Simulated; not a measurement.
# The substitutional impurity O_C in SiC (P6_3mc) at charge 0, part 2 of 2

One charge state (0) of a substitutional impurity in SiC (P6_3mc), run in a cell of 108 host atoms with 1 C taken out and 1 O put in.

Plane-wave PAW DFT, r2SCAN; relaxation and single points of a defect supercell.

So far: The structure; Relaxation, r2SCAN.

## (3) Levels and charges at this geometry

Level of this step: plane-wave PAW DFT, r2SCAN; single point of a neutral defect supercell on the structure relaxed with r2SCAN; PAW set soft_1.

The relaxed structure is kept and the sampling changed to a 2×2×2 shifted mesh. This run also reports how far each state near the gap is spread, and the spin density at the nuclei.

The sampling is now a 2×2×2 shifted mesh.

Input file q0_M2.point/input.yaml:

```yaml
crystal:
  checkpoint: "../q0_M2.relax.run"
  host: checkpoint
basis:
  ecutwfc: 500
  xc_grid: 2
hamiltonian:
  xc: r2scan
  pseudopotentials: { kind: paw, paw: { folder: soft_1 } }
kpoints:
  mp_grid: { grid: [2, 2, 2], shift: [0.5, 0.5, 0.5] }
magnetization:
  spin_polarized: true
  initial_magnetization: 2
  spin_locking: { lock_magnetization: hard }
scf:
  occupations: { method: fermi_dirac, width: 0.01 }
  max_iter: 80
output:
  forces: true
  eigenvalues: true
  charged_corrections:
    epsilon: [7.09, 7.09, 7.35]
    static_epsilon: [10.43, 10.43, 10.95]
    defect_position: [0.555556, 0.444444, 0.541528]
  eigenstates: { localisation: true }
  populations: true
  efg: {}
  band_densities: [{ bands: [v1, v1] }, { bands: [c1, c1] }]
  write_density: true
  write_potential: true
  volumetric_format: npy
  elf: true
checkpoint:
  read: "../q0_M2.relax.run"
  write: "../q0_M2.point.run"
  compress: false
  write_wavefunctions: false
  write_every: 100000
```

Command:

```sh
$ dft run input.yaml --threads 4 --pin off --max-ram 15073MiB --backend cpu --events-out ev --progress --plain --runs-dir out
```

Numbers of over 12 decimals in the logs are rounded to 6 here.

What it wrote:

```text
[...]
crystal.checkpoint: the structure is that of <dir>, a `relax` run, at its step 8: its result, under r2scan at a charge of 0 e; 108 atoms read, 0 with a starting moment; crystal.structure_sha256 for this input is
[...]
Crystal: 108 atoms, lattice volume = 1116.095 Å³
Basis set: ecut = 500 eV, 28399 PW (Γ), exchange–correlation on 144×144×240 points (8 copies of the dense FFT grid, shifted against one another)
Bands: 326, of which v1, the nominal top of the filled ones, is band 217 counted from 1 (216 counted from 0)
Symmetry: 1 space group operations
[...]
k-points: 4 of 8 (time reversal used)
[...]
Stability of the state it starts from, as read at its close in the collinear treatment: not read, because the mixer in use, unlike msr1, does not test its closes by its own steps (another_mixer); its run was given moments
Starting moments: Σ|m| = 2 μB on 108 of 108 sites; this step starts from the density that it was given
[...]
SCF iter  17: F=-48445.510968 eV  HF=-48445.510968 eV  |F-HF|=1.01e-8  |Δ(HF+E_count)|=   4.22e-9  Δρ=4.48e-7 (↑4.38e-7 ↓4.48e-7)  dr2=1.47e-8  dr2_τ=3.65e-11  dr2_m=2.53e-10  M=2.000 μB ∫|m|=2.157 μB  ethr=1.14e-11  ⟨swp⟩=8.0  Hψ=12660  notcnv=0
SCF 1 converged in 17 iterations: F = -48445.510968 eV  dr2 = 1.47e-8
[...]
this state was not tested for a lower state beside it, because the mixer in use, unlike msr1, does not test its closes by its own steps (another_mixer; see scf.mixing.algorithm and scf.lower_state_search)
SCF converged after 17 iterations
Magnetization: 2.0000 μB (218.0000 up, 216.0000 down)
Absolute magnetization: 2.1616 μB (∫|ρ↑−ρ↓|, with the PAW one-centre terms)
[...]
Per-site moments (μB) at R_I (Å): [(0.001861, 0.775071), (0.00219073, 0.774514), (0.00495336, 0.774027), [... 105 left out ...]
Free energy (F): -48445.510968 eV
[...]
Internal energy: -48445.506620 eV  (E = F + TS)
E sigma→0 (E₀):  -48445.508794 eV
Entropy (-TS):   -0.004348 eV (-0.040 meV/atom)
Fermi energy:    11.917284 (↑ 12.128387, ↓ 10.531228) eV
[...]
--- Forces (eV/Å), atoms counted from 1 ---
  atom   1  Si     0.02627839    -0.03028911     0.02927662
  atom   2  Si    -0.03964668     0.01337243     0.05766067
  [... 42 atoms left out ...]
  atom  45  C     -0.02626758     0.05849356     0.02095900
  [... 5 atoms left out ...]
  atom  51  Si     0.07968382    -0.07748599    -0.12142955
  [... 1 atom left out ...]
  atom  53  Si     0.04184826    -0.08964581     0.18050122
  [... 2 atoms left out ...]
  atom  56  C      0.13114884    -0.03703878    -0.06856333
  [... 2 atoms left out ...]
  atom  59  O     -0.21324777     0.13304431    -0.01210767
  [... 29 atoms left out ...]
  atom  89  Si     0.03139652    -0.02816895     0.20661173
  [... 3 atoms left out ...]
  atom  93  C     -0.05746783     0.01497304     0.02029793
  [... 7 atoms left out ...]
  atom 101  Si     0.10415812    -0.00761999     0.14958511
  [... 2 atoms left out ...]
  atom 104  C      0.08310047    -0.09026536    -0.06666286
  [... 2 atoms left out ...]
  atom 107  C     -0.09408406    -0.00247234    -0.05861913
  [... 1 atom left out ...]
  max |Σ_I F_I| component: 7.77e-2 eV/Å
--- PAW observables at the nuclei: V_zz in 10²¹ V/m², potentials from the cell's mean, atoms counted from 1 ---
  [... 88 lines on atoms farther from the defect left out ...]
  atom  45  C  V_zz =    +0.444107   η = 0.5243   by run symmetry: allowed
            electrostatic potential = -418.335488 V   contact ρ = 865.552425 e/Å³   contact ρ_s (e/Å³): all electrons +0.072348, valence +0.064464
  [... 10 lines on atoms farther from the defect left out ...]
  atom  51  Si V_zz =    +8.425145   η = 0.0883   by run symmetry: allowed
[...]
atom  53  Si V_zz =    +8.139035   η = 0.1089   by run symmetry: allowed
[...]
atom  56  C  V_zz =    +0.540438   η = 0.1941   by run symmetry: allowed
[...]
atom  59  O  V_zz =    -8.507100   η = 0.0082   by run symmetry: allowed
[...]
atom  89  Si V_zz =    +4.407173   η = 0.0435   by run symmetry: allowed
[...]
atom  93  C  V_zz =    +0.448000   η = 0.5057   by run symmetry: allowed
[...]
atom 101  Si V_zz =    +8.135962   η = 0.1123   by run symmetry: allowed
[...]
atom 104  C  V_zz =    +0.538172   η = 0.1882   by run symmetry: allowed
[...]
atom 107  C  V_zz =    +0.558563   η = 0.3915   by run symmetry: allowed
[...]
--- Band table (eV; the first three rows and the last of 8) ---
[...]
[... further k-points left out ...]
--- Löwdin populations: 108 sites ---
  site symbol       q [e]    m [muB]
     0     Si      2.9338     0.0083
     1     Si      2.9364     0.0086
  [... 42 atoms left out ...]
    44      C      4.9683     0.0007
  [... 5 atoms left out ...]
    50     Si      2.8578     0.0757
  [... 1 atom left out ...]
    52     Si      2.8573     0.0794
  [... 2 atoms left out ...]
    55      C      4.9804    -0.0017
  [... 2 atoms left out ...]
    58      O      6.7021     0.0771
  [... 29 atoms left out ...]
    88     Si      3.1498     0.5042
  [... 3 atoms left out ...]
    92      C      4.9685     0.0006
  [... 7 atoms left out ...]
   100     Si      2.8578     0.0795
  [... 2 atoms left out ...]
   103      C      4.9800    -0.0017
  [... 2 atoms left out ...]
   106      C      4.9695     0.0058
  [... 1 atom left out ...]
  spilling = 0.010557 (of n_electrons = 434.000000)
--- Band densities, each state counted as filled ---
  window                                       electrons  max residual (eV)  cut levels
  bands: [v1, v1]                    1.000000 + 1.000000             1.3e-4           0
  bands: [c1, c1]                    1.000000 + 1.000000             1.1e-4           0
```

Run time: 4.7 min. Hardware: 4 threads of Intel Xeon Platinum 8488C (Sapphire Rapids), shared host; peak memory 9.2 GiB.

In the SCF lines HF is the Harris–Foulkes energy and dr2 the Hartree energy of the density residual, in eV; the loop may stop once dr2 is under the threshold and the program's other checks hold. Hψ counts applications of the Hamiltonian.

Under r2SCAN at a 2×2×2 shifted mesh the largest force component on this structure is 0.21 eV/Å, so it isn't at rest in these settings.

States next to the filling edge at the first k-point, on the run's own zero (eigenstates.tsv). The participation number counts the atoms that a state is spread over, of 108; bands count from 0.

```csv
spin,band,energy (eV),occupation,participation,largest share on,share
down,210,8.655,1.00,68.0,C60,0.03
down,211,8.735,1.00,70.0,C68,0.03
down,212,8.852,1.00,76.0,C7,0.02
down,213,8.906,1.00,70.3,C24,0.03
down,214,8.986,1.00,69.8,C79,0.03
down,215,9.108,1.00,74.1,C36,0.02
down,216,11.870,0.00,37.3,Si89,0.10
down,217,12.242,0.00,99.5,Si89,0.02
down,218,12.468,0.00,75.5,Si64,0.02
down,219,12.560,0.00,96.2,Si52,0.02
down,220,12.735,0.00,97.9,Si89,0.02
up,212,8.840,1.00,75.9,C7,0.02
up,213,8.893,1.00,70.1,C24,0.03
up,214,8.973,1.00,68.6,C79,0.03
up,215,9.098,1.00,73.6,C36,0.02
up,216,11.292,1.00,12.8,Si89,0.24
up,217,12.126,0.57,86.7,Si89,0.02
up,218,12.377,0.00,77.7,Si28,0.02
up,219,12.478,0.00,87.2,Si52,0.02
up,220,12.615,0.00,87.4,Si89,0.03
up,221,12.821,0.00,62.9,Si89,0.07
up,222,13.168,0.00,81.1,Si101,0.04
```

Valence electrons by atom (Löwdin), nearest atoms first, with the excess over far atoms of the same element, which can also hold differences between inequivalent host sites (the log counts sites from 0):

| atom | distance from the centre (Å) | electrons | excess |
| --- | --- | --- | --- |
| O59 | 0.28 | 6.702 | - |
| Si101 | 1.95 | 2.858 | -0.088 |
| Si53 | 1.96 | 2.857 | -0.088 |
| Si51 | 1.97 | 2.858 | -0.088 |
| Si89 | 2.19 | 3.150 | 0.204 |
| C104 | 3.05 | 4.980 | 0.003 |
| C107 | 3.05 | 4.969 | -0.008 |
| C93 | 3.05 | 4.968 | -0.009 |

The largest moments in the atoms' spheres: Si89 0.10, O59 0.06, Si53 0.02, Si101 0.02, Si51 0.01, Si17 0.01 μB.

Isotropic hyperfine couplings from the contact spin densities (Fermi contact term with core polarisation, no dipolar part), the largest:

| atom | isotope | distance from the centre (Å) | contact spin density (e/Å³) | A (MHz) |
| --- | --- | --- | --- | --- |
| O59 | 17O | 0.28 | 3.08 | -138.3 |
| Si89 | 29Si | 2.19 | 2.02 | -133.1 |
| Si50 | 29Si | 3.15 | 0.795 | -52.4 |
| Si53 | 29Si | 1.96 | 0.354 | -23.3 |
| Si101 | 29Si | 1.95 | 0.352 | -23.2 |
| Si77 | 29Si | 4.74 | 0.304 | -20.0 |
| Si17 | 29Si | 4.75 | 0.298 | -19.6 |
| C23 | 13C | 3.08 | 0.222 | 18.5 |
| C71 | 13C | 3.08 | 0.219 | 18.2 |
| C95 | 13C | 3.11 | 0.150 | 12.5 |

Spin density in the ac plane at fractional y = 0.444, through the centre, with atoms of Si and C and O within 0.45 Å of it.

Ten even steps from '0' (-0.01 e/Å³) to '9' (0.17 e/Å³), each cell a mean:
```
00000000000000000000000000
00000000000000000000000000
00000000000000000000000000
00000000000000000000000000
00000000000000000000000000
00000000000000110000000000
00000000000001110000000000
00000000000000000000000000
00000000000000000000000000
00000000000000000000000000
10001100000003940111000001
11001100000002410232100001
11000000000000001222000000
00000000000000000000000000
00000000000000000000000000
00000000000000001000000000
00000000000000000000000000
00000000000000000000000000
00000000000000000000000000
00000000000000000000000000
00000000000000000000000000
00000000000000000000000000
00000000000000000000000000
00000000000000000000000000
```
Columns run along a (9.2 Å), rows up along c (15.1 Å). Atoms in or near the plane, at fractional coordinates: Si at (0.22, 0.33), Si at (0.22, 0.67), C at (0.22, 0.21), C at (0.22, 0.54), Si at (0.56, 0.33), Si at (0.55, 0.67), C at (0.56, 0.21), O at (0.54, 0.55), Si at (0.89, 0.33), Si at (0.89, 0.67), C at (0.89, 0.21), C at (0.89, 0.54).

Valence density in the ac plane at fractional y = 0.444, through the centre, with atoms of Si and C and O within 0.45 Å of it. It is the smooth field of the valence electrons, not physical close to the nuclei.

Ten steps, logarithmic in the rise over the least value, from '0' (0.0 e/Å³) to '9' (6.0 e/Å³), each cell a mean:
```
33321001233321001333320012
23321000233310001233210001
45432002345431012445421012
45542112455432113455431113
33321001233321012333321012
23321111233221112233221112
44443333444443333444433334
44444223444443224444443234
32233333322333333322333333
21134665321246653101245654
32346776532479984212356765
43356666543468863223456665
32333333332222221222333333
23321112233221111222221112
44443333444443233444433233
44444223444443224444443234
32233333322333333322333333
21134665321235654211245654
32346776532356776433457765
43356666543456665433456665
33333333333333333333333333
23321001233321001233210011
45432001345431012455421012
45542112455532113455431113
```
Columns run along a (9.2 Å), rows up along c (15.1 Å). Atoms in or near the plane, at fractional coordinates: Si at (0.22, 0.33), Si at (0.22, 0.67), C at (0.22, 0.21), C at (0.22, 0.54), Si at (0.56, 0.33), Si at (0.55, 0.67), C at (0.56, 0.21), O at (0.54, 0.55), Si at (0.89, 0.33), Si at (0.89, 0.67), C at (0.89, 0.21), C at (0.89, 0.54).

Electrostatic potential energy in the ac plane at fractional y = 0.444, through the centre, with atoms of Si and C and O within 0.45 Å of it. With pseudopotentials it is smooth inside the atoms' cores, unlike the true potential.

Ten even steps from '_' (-28 eV) to '@' (13 eV), each cell a mean:
```
%%####%%@@@@@@@@%%####%%%%@@@@@@@@%%####%%@@@@@@@@@@
@@@@@@@@@@@@@@@@@@@@@@@@@@@@@@@@@@@@@@@@@@@@@@@@@@@@
%%%%%%@@@@@@@@@@@@%%%%%%@@@@@@@@@@@@%%%%@@@@@@@@@@@@
##**##%%@@@@@@@@%%##**##%%@@@@@@@@%%****%%@@@@@@@@%%
%%####%%@@@@@@@@%%####%%%%@@@@@@@@%%####%%@@@@@@@@%%
@@@@@@@@@@@@@@@@@@@@@@@@@@@@@@@@@@@@@@@@@@@@@@@@@@@@
@@@@@@%%**====**%%@@@@%%##++--==##%%@@@@@@##++==++%%
%%@@%%**..----..**%%@@%%--..++::::##%%@@##::::==..==
%%@@@@##::::::::##@@@@%%++::....==%%@@@@%%==::::::++
@@@@@@@@##++++##@@@@@@@@%%++==##%%@@@@@@@@%%**++**%%
@@@@@@%%==____--%%%%%%%%--____--@@@@@@@@@@**..__..##
##**##%%++::::++####**##**----**@@@@%%%%%%##--..--##
%%####%%@@@@@@@@%%####%%%%@@@@@@@@@@%%%%%%%%@@@@@@@@
@@@@@@@@@@@@@@@@@@@@@@@@@@@@@@@@@@@@@@@@@@@@@@@@@@@@
@@@@@@%%##====**%%@@@@@@%%**==++##%%@@@@@@##++++**%%
%%@@%%**..----..**%%@@%%==..==::::##%%@@%%--::==..==
%%@@@@##::::::::**@@@@%%++..::..--##@@@@%%==..::..==
@@@@@@@@%%****##@@@@@@@@%%##++**%%@@@@@@@@%%**++##%%
@@@@@@%%==____--%%@@%%@@##::____++%%@@@@@@**..__..##
##**##%%++::::++%%##**####==..::**%%##**%%##::..--##
%%####%%@@@@@@@@%%####%%%%@@@@@@@@%%####%%@@@@@@@@@@
@@@@@@@@@@@@@@@@@@@@@@@@@@@@@@@@@@@@@@@@@@@@@@@@@@@@
%%%%%%@@@@@@@@@@@@%%%%%%@@@@@@@@@@@@%%%%@@@@@@@@@@@@
##**##%%@@@@@@@@%%##**##%%@@@@@@@@%%##**%%@@@@@@@@%%
```
Columns run along a (9.2 Å; values clipped at the 3rd and 97th percentile), rows up along c (15.1 Å). Atoms in or near the plane, at fractional coordinates: Si at (0.22, 0.33), Si at (0.22, 0.67), C at (0.22, 0.21), C at (0.22, 0.54), Si at (0.56, 0.33), Si at (0.55, 0.67), C at (0.56, 0.21), O at (0.54, 0.55), Si at (0.89, 0.33), Si at (0.89, 0.67), C at (0.89, 0.21), C at (0.89, 0.54).

From the caveats of place-levels on the r2SCAN run of this state at a 2×2×2 shifted mesh, each cut to its opening words:

- charge 0 (2 μB): its alignment with the host at atomic sites is doubtful: the mean over the far sites moves by -0.0677 eV from their farther parts to their nearer, more than [...]
- charge 0 (2 μB): its moments are held at its close (magnetization.spin_locking), by a field of 0.211 eV a Bohr magneton, and its energy and levels are of the state that this [...]
- charge 0 (2 μB): flagged: stability check not made

## (4) Results

- charge: 0
- total moment: 2.00 μB, locked in the input
- energy over the lowest state of this charge, uncorrected: 0.41 eV
- energy gained in the first finished relaxation of this state as set up: 3.89 eV, from the randomly displaced start
- largest displacement from the ideal sites: 0.31 Å
- neighbours of O59: Si 1.88, Si 1.88, Si 1.89, Si 2.47, C 2.86, C 2.86, C 2.87 Å
- move of O59 off its site: 0.28 Å
- states at the filling edge: filled in part

In words: At charge 0 the cell relaxes by 3.89 eV from its start (a figure that depends in part on that start) in its first finished relaxation; after the last one (r2SCAN) atoms stand up to 0.31 Å from the ideal sites. place-levels (r2SCAN) holds charge 0 at 0 μB (lowest) and 2 μB (0.41 eV over the lowest), and puts (+1/0) at 2.06 eV and (0/−1) at 2.41 eV (with band filling) above the valence top, with a gap of 2.37 eV. Another run of this charge, with another spin or start, lies 0.41 eV lower under r2SCAN at a 2×2×2 shifted mesh, so this is not the ground state. The energy fell by 3.889 eV from the randomly displaced start; against the sites as typed, Si89 ends farthest off, by 0.31 Å, once the mean shift is taken out. Under r2SCAN at a 2×2×2 shifted mesh, some levels at the filling edge are filled in part, under a smearing of 0.01 eV. Under r2SCAN the spin or a carrier reads as spread out; as far as it is, those hyperfine couplings shrink as the cell grows and aren't those of a centre alone. Limits: r2SCAN makes the gap too small and tends to spread out bound carriers; force components of up to 0.21 eV/Å remain in a run at the final settings.

[Logs are printed without paths, hosts, clocks, repeated set-up lines and the standing remarks that a program may print on its own settings, such as how far it seeks lower states.]

[Hosts, paths, dates, database ids (printed as entryN), source tags and the programs' standing remarks are cut or masked in the printed files.]

[A defect's name tells the site on which it was built; relaxed atoms can leave that site.]

[For some hosts the program warned that the k-mesh of the response run may be too coarse for force constants and the static dielectric constant; such warnings are not shown here.]
